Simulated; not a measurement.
# Preparing LiF (Fm-3m) as a host crystal

Aim: the runs on the perfect crystal LiF (Fm-3m) that a defect calculation needs first.

Main program and level: unnamed code; plane-wave PAW DFT, LDA; relaxation of the host's cell and atoms, in the first sound run; inputs show where later runs differ.

Report form: the programs' logs are mostly left out.

The structure was built from a prototype and need not be the compound's stable phase.

### Step 1. The structure

The structure is cubic, space group Fm-3m (No. 225). Conventional cell: a = 4.008 Å, b = 4.008 Å, c = 4.008 Å, α = 90.00°, β = 90.00°, γ = 90.00°. Nearest to Li lie 6 F at 2.00 Å. Nearest to F lie 6 Li at 2.00 Å. Farther neighbours and most contacts between anions are not listed.

### Step 2. Host cell relaxation

Cell and atoms are relaxed together, until forces and stress fall under their thresholds.

cell/input.yaml

```yaml
crystal:
  lattice:
    - [0.0, 2.0037962, 2.0037962]
    - [2.0037962, 0.0, 2.0037962]
    - [2.0037962, 2.0037962, 0.0]
  atoms:
    - { symbol: Li, position: [0.0, 0.0, 0.0] }
    - { symbol: F, position: [0.5, 0.5, 0.5] }
basis:
  ecutwfc: 420
  xc_grid: 2
hamiltonian:
  xc: lda
kpoints:
  mp_grid: { grid: [12, 12, 12] }
scf:
  occupations: { method: fixed }
  max_iter: 100
relax:
  f_tol: 0.005
  max_steps: 60
  cell: {}
output:
  forces: true
  stress: true
checkpoint:
  write: "../cell.run"
  compress: false
  write_wavefunctions: false
  write_every: 100000
```

Run with:

```sh
$ dft run input.yaml --threads 4 --pin off --max-ram 7536MiB --backend cpu --events-out ev --progress --plain --runs-dir out
```

Wall time 2.8 s (4 threads of Arm Neoverse V1, shared host); peak memory 0.24 GiB.

Relaxation path:

```csv
step,energy less that of the first step (eV),largest force component (eV/Å),pressure (GPa),volume (Å³)
1,0.0000,0.0000,-5.54,16.09
2,-0.0128,0.0000,-3.81,15.73
3,-0.0262,0.0000,0.29,14.99
4,-0.0259,0.0000,-0.01,15.04
5,-0.0212,0.0000,-0.64,15.04
6,-0.0221,0.0000,0.00,14.94
7,-0.0213,0.0000,-0.06,14.94
8,-0.0214,0.0000,0.00,14.93
9*,-0.0214,0.0000,0.00,14.93
```

Relaxation steps marked * repeat the geometry before them on a plane-wave basis chosen anew for their cell, so energy and pressure can jump there. The log counts 3 steps on a newly chosen plane-wave basis, not all of them marked here; energy and pressure can jump at such steps.

Forces are held to the 48 operations that the run works with; a distortion that breaks them can't arise in this run.

| conventional cell, symmetrised | before | after | change |
| --- | --- | --- | --- |
| a (Å) | 4.008 | 3.909 | -2.5 % |
| b (Å) | 4.008 | 3.909 | -2.5 % |
| c (Å) | 4.008 | 3.909 | -2.5 % |
| volume (Å³/atom) | 8.05 | 7.47 | -7.2 % |

The relaxed structure:

```xyz
2
Lattice="0.0000 1.9544 1.9544 1.9544 0.0000 1.9544 1.9544 1.9544 0.0000" Properties=species:S:1:pos:R:3 pbc="T T T"
Li    0.0000    0.0000    0.0000
F     1.9544    1.9544    1.9544
```

Numbers from this step:

- pressure: -0.003496 GPa

The relaxation ends with a pressure of 0.00 GPa.

### Step 3. Dielectric tensors of the host

The response to a uniform electric field gives the electronic dielectric tensor.

This step: plane-wave PAW DFPT, PBEsol; dielectric tensors, Born charges and zone-centre modes of the host.

eps/input.yaml

```yaml
crystal:
  lattice:
    - [0.0, 1.9544421189, 1.9544421189]
    - [1.9544421189, 0.0, 1.9544421189]
    - [1.9544421189, 1.9544421189, 0.0]
  atoms:
    - { symbol: Li, position: [0.0, 0.0, 0.0] }
    - { symbol: F, position: [0.5, 0.5, 0.5] }
basis:
  ecutwfc: 420
hamiltonian:
  xc: pbesol
kpoints:
  mp_grid: { grid: [10, 10, 10] }
scf:
  occupations: { method: fixed }
  max_iter: 100
phonons:
  method: dfpt
  dielectric: true
  rigid_motions: translations
```

The job ended after 3.1 s (4 threads; peak memory 0.28 GiB).

Electronic dielectric tensor:

```
2.11 0.00 0.00
0.00 2.11 0.00
0.00 0.00 2.11
```

Static dielectric tensor:

```
7.43 0.00 0.00
0.00 7.43 0.00
0.00 0.00 7.43
```

The electronic dielectric tensor is isotropic, 2.11. The static dielectric tensor is isotropic, 7.43.

### Step 4. Primitive cell on a dense mesh

A dense mesh gives the host's converged energy, against which the supercell's sampling is tested.

This step: plane-wave PAW DFT, LDA; single point of the host's primitive cell on a dense mesh.

dense/input.yaml

```yaml
crystal:
  lattice:
    - [0.0, 1.9544421189, 1.9544421189]
    - [1.9544421189, 0.0, 1.9544421189]
    - [1.9544421189, 1.9544421189, 0.0]
  atoms:
    - { symbol: Li, position: [0.0, 0.0, 0.0] }
    - { symbol: F, position: [0.5, 0.5, 0.5] }
basis:
  ecutwfc: 420
  xc_grid: 2
hamiltonian:
  xc: lda
kpoints:
  mp_grid: { grid: [12, 12, 12] }
scf:
  occupations: { method: fermi_dirac, width: 0.01 }
  max_iter: 80
```

It took 0.29 s on 4 threads; peak memory 0.21 GiB.

### Step 5. Self-consistent run

This step: plane-wave PAW DFT, LDA; single point of the defect-free supercell, a test of its k-points.

System of this step: LiF (Fm-3m). The cell holds 64 atoms: 32 Li and 32 F. Cell: a = 7.818 Å, b = 7.818 Å, c = 7.818 Å, α = 90.0°, β = 90.0°, γ = 90.0°.

pristine.sampling/input.yaml

```yaml
crystal:
  lattice:
    - [7.8177684755, 0.0, 0.0]
    - [0.0, 7.8177684755, 0.0]
    - [0.0, 0.0, 7.8177684755]
  atoms:
    - { symbol: Li, position: [0.0, 0.0, 0.0] }
    - { symbol: Li, position: [0.0, 0.25, 0.25] }
    - { symbol: Li, position: [0.25, 0.0, 0.25] }
    - { symbol: Li, position: [0.25, 0.25, 0.0] }
    - { symbol: F, position: [0.0, 0.0, 0.25] }
    - { symbol: F, position: [0.0, 0.25, 0.0] }
    - { symbol: F, position: [0.25, 0.0, 0.0] }
    - { symbol: F, position: [0.25, 0.25, 0.25] }
[... 52 atom lines left out ...]
    - { symbol: F, position: [0.5, 0.5, 0.75] }
    - { symbol: F, position: [0.5, 0.75, 0.5] }
    - { symbol: F, position: [0.75, 0.5, 0.5] }
    - { symbol: F, position: [0.75, 0.75, 0.75] }
basis:
  ecutwfc: 420
  xc_grid: 2
hamiltonian:
  xc: lda
kpoints:
  mp_grid: { grid: [1, 1, 1] }
scf:
  occupations: { method: fermi_dirac, width: 0.01 }
  max_iter: 80
```

It took 1.6 s on 4 threads; peak memory 0.52 GiB.

Numbers from this step:

| Item | Value |
| --- | --- |
| energy over dense mesh | 0.005551 eV/atom |

### Step 6. Results

- primitive cell vectors, lengths: 2.764, 2.764, 2.764 Å
- electronic dielectric constant: 2.11
- static dielectric constant: 7.43
- gap on the k-mesh of the response run (PBEsol): 9.75 eV
- energy an atom at the zone centre alone less that on the dense mesh: 0.006 eV

In words: Step 2: The cell shrank by 7.2 % in volume. The k-mesh can miss the band edges, so this gap is an upper bound at this level. All at zero temperature.

[Logs are printed without paths, hosts, clocks, repeated set-up lines and the standing remarks that a program may print on its own settings, such as how far it seeks lower states.]

[Hosts, paths, dates, database ids (printed as entryN), source tags and the programs' standing remarks are cut or masked in the printed files.]

[Runs of the host that timed out are not shown.]

[For some hosts the program warned that the k-mesh of the response run may be too coarse for force constants and the static dielectric constant; such warnings are not always shown.]
